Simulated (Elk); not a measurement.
# Cost against accuracy in the optics of TiB

How far do the settings move the optical read-outs of TiB? The cell comes from an older database entry, whose edges can differ from later determinations, mostly by under a per cent.

Method: DFT, LDA, all-electron APW+lo, Dirac cores, scalar-relativistic bands, independent-particle optical response without local fields, in Elk 11.2.3 (patched build).

The database entry behind the starting cell is an old determination (1949), so it need not match the best structure at ambient conditions.

### Step 1. The starting structure

Symmetry: F-43m, No. 216, cubic system. Conventional cell: a = 4.202 Å, b = 4.202 Å, c = 4.202 Å, α = 90.00°, β = 90.00°, γ = 90.00°. Ti has 4 B at 1.82 Å nearest. B has 4 Ti at 1.82 Å nearest. Farther neighbours are not listed.

### Step 2. Ground state

The self-consistent density comes first; it also tells whether there is a gap, which decides the occupations and the need for a Drude term.

This step: DFT, LDA, all-electron APW+lo, Dirac cores, scalar-relativistic bands, ground state (Elk 11.2.3 (patched build)).

File elk.in:

```
tasks
  0
  120

xctype
  3

nempty
  14

lorbcnd
  .true.

rgkmax
  7.0

swidth
  0.0018375

maxscl
  100

epsengy
  1e-05

sppath
  './'

avec
  0.000000000000 3.970314587839 3.970314587839
  3.970314587839 0.000000000000 3.970314587839
  3.970314587839 3.970314587839 0.000000000000

atoms
  2
  'Ti.in'
  1
  0.750000000000 0.750000000000 0.750000000000   0.000 0.000 0.000
  'B.in'
  1
  0.000000000000 0.000000000000 0.000000000000   0.000 0.000 0.000

ngridk
  10 10 10
```

Started as:

```bash
$ OMP_NUM_THREADS=2 elk
```

Numbers of over 12 decimals in the logs are rounded to 6 here.

The log of the run:

```text
┌─────────────────────────┐
│ Elk code version 11.2.3 │
└─────────────────────────┘

All units are atomic (Hartree, Bohr, etc.)

┌─────────────────────────────────────────────────┐
│ Ground-state run starting from atomic densities │
└─────────────────────────────────────────────────┘

Lattice vectors :
   0.000000000       3.970314588       3.970314588
   3.970314588       0.000000000       3.970314588
   3.970314588       3.970314588       0.000000000

Reciprocal lattice vectors :
 -0.7912704608      0.7912704608      0.7912704608
[...]
interstitial                :    3.616098173
 muffin-tins (core leakage)
  species : 1 (Ti)
   atom 1                    :    19.88403064     ( -0.3224422533E-05)
  species : 2 (B)
   atom 1                    :    3.499871188     (  0.8609445840E-03)
 total in muffin-tins        :    23.38390183
 total calculated charge     :    26.99974461
 total charge                :    27.00000000
 error                       :   0.2553945083E-03

┌──────────────────────────────┐
│ Self-consistent loop stopped │
└──────────────────────────────┘

Warning : core states of species 2 leak from the muffin-tin :   0.8609445840E-03

Wrote STATE.OUT
[key lines of the parts left out:]
total energy                :     -876.48394089754
```

Run time: 17 s. Hardware: 2 threads of Intel Xeon Platinum 8488C (Sapphire Rapids), shared host; peak memory 0.06 GiB.

Numbers from this step:

| Property | Result |
| --- | --- |
| total energy | -876.5 Ha |
| Fermi energy | 11.33 eV |
| DOS at the Fermi level | 0.4032 states/eV/cell |

There are states at the Fermi level within the smearing, so the occupations stay smeared and the carriers get a Drude term.

### Step 3. Independent particles

With the density converged, the vertical transitions are summed over the zone.

This step: DFT, LDA, all-electron APW+lo, Dirac cores, scalar-relativistic bands, independent-particle optical response without local fields (Elk 11.2.3 (patched build)).

Edit elk.in of step 2 so:

```diff
@@ -1,4 +1,9 @@
 tasks
-  0
-  120
+  121
+
+optcomp
+  1 1
+
+intraband
+  .true.
 
@@ -17,9 +22,7 @@
 swidth
-  0.0018375
+  0.0110248
 
-maxscl
-  100
-
-epsengy
-  1e-05
+wplot
+  400 100 0
+  0.0 1.10248
```

Started as:

```bash
$ OMP_NUM_THREADS=2 elk
```

The log of the run:

```text
┌─────────────────────────────────┐
│ Elk code version 11.2.3 started │
└─────────────────────────────────┘

┌────────────────────┐
│ Current task : 121 │
└────────────────────┘
Info(checkmt): changed muffin-tin radius of species 1 (Ti) from   2.4000 to   1.9362
Info(checkmt): changed muffin-tin radius of species 2 (B) from   1.8000 to   1.4522

Info(findsymcrys): atomic basis shift (lattice) :
  0.2500000000      0.2500000000      0.2500000000
See GEOMETRY.OUT for new atomic positions

Info(dielectric):
 dielectric tensor written to EPSILON_ij.OUT
 optical conductivity written to SIGMA_ij.OUT
 plasma frequency written to PLASMA_ij.OUT
 for components
  i = 1, j = 1

┌──────────────────┐
│ Elk code stopped │
└──────────────────┘
```

It took 2.1 s on 2 threads; peak memory 0.03 GiB.

This step gave:

- centre of weight of the strongest loss peak in the window: 23.67 eV
- Drude plasma energy, first axis: 6.837 eV

The Im ε, E ∥ x has structure finer than the step of the table below, so its rows give means over 1 eV, whole bins alone (the curve runs from 0.3 to 29.9 eV). Peaks (eV: height): 5.0: 11.8.

Sum at mesh points, not converged in k. Table of Im ε, E ∥ x by photon energy; means over each step:

photon energy (eV), Im ε, E ∥ x and a bar:
```
        1         51 ##############################
        2         17 ##########
        3         13 #######
        4         11 ######
        5         11 ######
        6          8 #####
        7          6 ###
        8          5 ###
        9          4 ##
       10          3 #
       11          2 #
       12          2 #
       13          1 #
       14          2 #
       15          2 #
       16          2 #
       17          1 #
       18          1 
       19          1 
       20          1 
       21          1 
       22          1 
       23          1 
       24          0 
       25          0 
       26          0 
       27          0 
       28          0 
       29          0
```

### Step 4. Broadening, 0.05 eV

In Elk the same width broadens the lines, damps the carriers and smears the Fermi surface, so the Drude weight can move with it.

Edit elk.in of step 3 so:

```diff
@@ -22,3 +22,3 @@
 swidth
-  0.0110248
+  0.0018375
```

Started as:

```bash
$ OMP_NUM_THREADS=2 elk
```

The log of the run:

```text
┌─────────────────────────────────┐
│ Elk code version 11.2.3 started │
└─────────────────────────────────┘

┌────────────────────┐
│ Current task : 121 │
└────────────────────┘
Info(checkmt): changed muffin-tin radius of species 1 (Ti) from   2.4000 to   1.9362
Info(checkmt): changed muffin-tin radius of species 2 (B) from   1.8000 to   1.4522

Info(findsymcrys): atomic basis shift (lattice) :
  0.2500000000      0.2500000000      0.2500000000
See GEOMETRY.OUT for new atomic positions

Info(dielectric):
 dielectric tensor written to EPSILON_ij.OUT
 optical conductivity written to SIGMA_ij.OUT
 plasma frequency written to PLASMA_ij.OUT
 for components
  i = 1, j = 1

┌──────────────────┐
│ Elk code stopped │
└──────────────────┘
```

Wall time 2.1 s (2 threads); peak memory 0.03 GiB; 4.2 s of CPU time.

This step gave:

* centre of weight of the strongest loss peak in the window: 24.05 eV
* Drude plasma energy, first axis: 4.513 eV

The Im ε has structure finer than the step of the table below, so its rows give means over 1 eV, whole bins alone (the curve runs from 0.3 to 29.9 eV). Peaks (eV: height): base run 5.0: 11.8; broadening, 0.05 eV 0.5: 105, 0.9: 87.4, 1.4: 42.2, 1.8: 37.8, 2.5: 24.0, 3.1: 22.7.

The runs together. Table of Im ε by photon energy; means over each step:

```
photon energy (eV)  base run  broadening, 0.05 eV
                 1      50.6                 37.0
                 2      17.1                 14.8
                 3      12.7                 12.7
                 4      10.6                 10.2
                 5      11.1                 12.5
                 6      8.24                 8.08
                 7      5.84                 5.85
                 8      4.62                 4.63
                 9      3.76                 3.64
                10      2.74                 2.71
                11      2.08                 1.98
                12      1.57                 1.31
                13      1.41                 1.13
                14      2.41                 2.79
                15      2.41                 2.49
                16      1.90                 1.94
                17      1.27                 1.23
                18     0.951                0.824
                19     0.825                0.773
                20     0.785                0.697
                21      1.04                 1.14
                22     0.869                0.849
                23     0.660                0.668
                24     0.384                0.298
                25     0.391                0.379
                26     0.397                0.360
                27     0.360                0.363
                28     0.266                0.213
                29     0.287                0.242
```

The Drude plasma energy along the first axis goes from 6.84 to 4.51 eV and the centre of weight of the strongest loss peak goes from 23.7 to 24.0 eV, at about the same cost with the bands' step included (this step alone took 2.1 s, against 2.1 s).

### Step 5. Another setting tried

In this try the input is made faulty on purpose, to show what that does.

Edit elk.in of step 4 so:

```diff
@@ -22,3 +22,3 @@
 swidth
-  0.0018375
+  0.0110248
 
@@ -27,2 +27,5 @@
   0.0 1.10248
+
+scissor
+  0.055124
```

Started as:

```bash
$ OMP_NUM_THREADS=2 elk
```

The log of the run:

```text
┌─────────────────────────────────┐
│ Elk code version 11.2.3 started │
└─────────────────────────────────┘

┌────────────────────┐
│ Current task : 121 │
└────────────────────┘
Info(checkmt): changed muffin-tin radius of species 1 (Ti) from   2.4000 to   1.9362
Info(checkmt): changed muffin-tin radius of species 2 (B) from   1.8000 to   1.4522

Info(findsymcrys): atomic basis shift (lattice) :
  0.2500000000      0.2500000000      0.2500000000
See GEOMETRY.OUT for new atomic positions

Info(dielectric):
 dielectric tensor written to EPSILON_ij.OUT
 optical conductivity written to SIGMA_ij.OUT
 plasma frequency written to PLASMA_ij.OUT
 for components
  i = 1, j = 1

┌──────────────────┐
│ Elk code stopped │
└──────────────────┘
```

Wall time 2.1 s (2 threads); peak memory 0.03 GiB.

The run finished. A setting was moved off its sound value on purpose, so it serves as a test and not as the result.

The fault put into the input: a scissors shift on a metal.

The cure is to go back to the base run's input.

The Drude plasma energy along the first axis goes from 6.84 to 5.13 eV and the centre of weight of the strongest loss peak goes from 23.7 to 25.5 eV, at about the same cost with the bands' step included (this step alone took 2.1 s, against 2.1 s).

The Im ε has structure finer than the step of the table below, so its rows give means over 1 eV, whole bins alone (the curve runs from 0.3 to 29.9 eV). Peaks (eV: height): sound run 5.0: 11.8; this run 2.3: 30.5.

The runs together. Im ε against photon energy; means over each step:

```csv
photon energy (eV),sound run,this run
1,50.6,20.2
2,17.1,22.6
3,12.7,20.5
4,10.6,12.6
5,11.1,11.7
6,8.24,10.5
7,5.84,10.1
8,4.62,6.82
9,3.76,4.86
10,2.74,4.53
11,2.08,3.19
12,1.57,2.29
13,1.41,1.88
14,2.41,1.46
15,2.41,1.75
16,1.90,2.58
17,1.27,2.31
18,0.951,1.46
19,0.825,1.11
20,0.785,0.917
21,1.04,0.734
22,0.869,0.947
23,0.660,1.00
24,0.384,0.777
25,0.391,0.517
26,0.397,0.342
27,0.360,0.425
28,0.266,0.382
29,0.287,0.307
```

### Step 6. Ground state for the next step

The same ground state, with the settings of the next step.

This step: DFT, LDA, all-electron APW+lo, Dirac cores, scalar-relativistic bands, ground state (Elk 11.2.3 (patched build)).

Edit elk.in of step 5 so:

```diff
@@ -1,9 +1,4 @@
 tasks
-  121
-
-optcomp
-  1 1
-
-intraband
-  .true.
+  1
+  120
 
@@ -22,10 +17,9 @@
 swidth
-  0.0110248
+  0.0018375
 
-wplot
-  400 100 0
-  0.0 1.10248
+maxscl
+  100
 
-scissor
-  0.055124
+epsengy
+  1e-05
 
@@ -49,2 +43,2 @@
 ngridk
-  10 10 10
+  6 6 6
```

Started as:

```bash
$ OMP_NUM_THREADS=2 elk
```

The log of the run:

```text
67921
 Hartree                     :      233.34517397044
 Madelung                    :     -1052.2608051095
 xc potential                :     -58.820960261907
 exchange                    :     -42.341357376583
 correlation                 :     -2.141503
 electron entropic           :    -0.59966420144390E-03
 total energy                :     -876.48132732652

Density of states at Fermi energy :    59.23156944
 (states/Hartree/unit cell)

Estimated indirect band gap :   0.1006638953E-01
 from k-point 17 to k-point 20
[...]
interstitial                :    3.619960971
 muffin-tins (core leakage)
  species : 1 (Ti)
   atom 1                    :    19.88161597     ( -0.3224405237E-05)
  species : 2 (B)
   atom 1                    :    3.498423061     (  0.8607696760E-03)
 total in muffin-tins        :    23.38003903
 total calculated charge     :    26.99973343
 total charge                :    27.00000000
 error                       :   0.2665660359E-03

┌──────────────────────────────┐
│ Self-consistent loop stopped │
└──────────────────────────────┘

Warning : core states of species 2 leak from the muffin-tin :   0.8607696760E-03

Wrote STATE.OUT
[key lines of the parts left out:]
total energy                :     -876.48243427623
```

The job ended after 5.4 s (2 threads; peak memory 0.05 GiB; 9.4 s of CPU time).

Read-outs, printed or worked out from the files:

```
Fermi energy           : 11.54 eV
DOS at the Fermi level : 2.162 states/eV/cell
```

### Step 7. Coarser mesh, 6×6×6

The spectrum is a sum over the zone, so the mesh is the first thing to converge.

This step: DFT, LDA, all-electron APW+lo, Dirac cores, scalar-relativistic bands, independent-particle optical response without local fields (Elk 11.2.3 (patched build)).

Edit elk.in of step 6 so:

```diff
@@ -1,4 +1,9 @@
 tasks
-  1
-  120
+  121
+
+optcomp
+  1 1
+
+intraband
+  .true.
 
@@ -17,9 +22,7 @@
 swidth
-  0.0018375
+  0.0110248
 
-maxscl
-  100
-
-epsengy
-  1e-05
+wplot
+  400 100 0
+  0.0 1.10248
```

Started as:

```bash
$ OMP_NUM_THREADS=2 elk
```

The log of the run:

```text
┌─────────────────────────────────┐
│ Elk code version 11.2.3 started │
└─────────────────────────────────┘

┌────────────────────┐
│ Current task : 121 │
└────────────────────┘
Info(checkmt): changed muffin-tin radius of species 1 (Ti) from   2.4000 to   1.9362
Info(checkmt): changed muffin-tin radius of species 2 (B) from   1.8000 to   1.4522

Info(findsymcrys): atomic basis shift (lattice) :
  0.2500000000      0.2500000000      0.2500000000
See GEOMETRY.OUT for new atomic positions

Info(dielectric):
 dielectric tensor written to EPSILON_ij.OUT
 optical conductivity written to SIGMA_ij.OUT
 plasma frequency written to PLASMA_ij.OUT
 for components
  i = 1, j = 1

┌──────────────────┐
│ Elk code stopped │
└──────────────────┘
```

Elapsed: 0.6 s, on 2 threads; peak memory 0.03 GiB.

This step gave:

| Property | Result |
| --- | --- |
| centre of weight of the strongest loss peak in the window | 23.76 eV |
| Drude plasma energy, first axis | 6.996 eV |

The sum runs over mesh points 0.43 Å⁻¹ apart with no interpolation, so peaks are partly noise of the mesh, and the Drude plasma energy, a sum over the Fermi surface, isn't converged.

The Im ε has structure finer than the step of the table below, so its rows give means over 1 eV, whole bins alone (the curve runs from 0.3 to 29.9 eV). Peaks (eV: height): base run 5.0: 11.8; coarser mesh, 6×6×6 3.3: 17.9, 4.7: 11.8.

The runs together. Im ε against photon energy; means over each step:

```csv
photon energy (eV),base run,"coarser mesh, 6×6×6"
1,50.6,68.0
2,17.1,15.9
3,12.7,14.0
4,10.6,11.6
5,11.1,10.8
6,8.24,8.18
7,5.84,6.08
8,4.62,4.60
9,3.76,4.06
10,2.74,2.78
11,2.08,2.02
12,1.57,1.50
13,1.41,1.53
14,2.41,2.36
15,2.41,2.48
16,1.90,1.91
17,1.27,1.13
18,0.951,1.01
19,0.825,0.864
20,0.785,0.735
21,1.04,1.10
22,0.869,0.831
23,0.660,0.670
24,0.384,0.412
25,0.391,0.385
26,0.397,0.417
27,0.360,0.299
28,0.266,0.271
29,0.287,0.310
```

The Drude plasma energy along the first axis goes from 6.84 to 7.00 eV and the centre of weight of the strongest loss peak goes from 23.7 to 23.8 eV, in 32 % of the base run's time with the bands' step included (this step alone took 0.6 s, against 2.1 s). Some of the saving comes from restarting its ground state from the converged density.

### Step 8. Runs side by side

Missteps, static runs and runs along another axis are left out of this table.

Times include the step that made the bands; memory is that of the last step alone.

Times are for 2 threads of Intel Xeon Platinum 8488C (Sapphire Rapids), shared host. The runs compared:

```
no.                    run  Drude plasma energy, first axis (eV)  centre of weight of the strongest loss peak in the window (eV)  time  memory (GiB)
  1  independent particles                                 6.837                                                           23.67  19 s          0.03
  2    broadening, 0.05 eV                                 4.513                                                           24.05  19 s          0.03
  3    coarser mesh, 6×6×6                                 6.996                                                           23.76   6 s          0.03
```

### Step 9. Results

| Quantity | Value |
| --- | --- |
| Drude plasma energy, first axis | 6.84 eV |
| centre of weight of the strongest loss peak in the window, first axis | 23.7 eV |

**Reading.** The Drude plasma energy along the first axis, missteps apart, moves most in “broadening, 0.05 eV” (-34 %) and “coarser mesh, 6×6×6” (+2 %). Along x the bare Drude plasma energy is 6.8 eV; Re ε first rises through zero at 2.81 eV, far lower, because interband transitions screen the carriers. Im ε is 13 there, so the loss peak at that energy is weak. Across the runs of step 8 the Drude plasma energy, first axis runs from 4.51 eV (broadening, 0.05 eV) to 7.00 eV (coarser mesh, 6×6×6), while the wall time spans a factor of 3.2. The carriers' damping of 0.3 eV is typed, not computed; at 0.8 eV the carriers give 41 % of Im ε along the first axis; the rest comes from the sum over bands, which at low energy also holds close bands and the noise of the mesh. In the base run the sum runs over mesh points 0.26 Å⁻¹ apart with no interpolation, so peaks are partly noise of the mesh, and the Drude plasma energy, a sum over the Fermi surface, isn't converged. Besides steps told in other documents, this task had 2 runs with a known fault of program or setting; those not told in a step above aren't shown.

[Machine, clock and banner lines and Python warnings are left out of the logs.]

[Logs are printed without paths, hosts, clocks, repeated set-up lines and the standing remarks that a program may print on its own settings, such as how far it seeks lower states.]

[Hosts, paths, dates, database ids (printed as entryN), source tags and the programs' standing remarks are cut or masked in the printed files.]
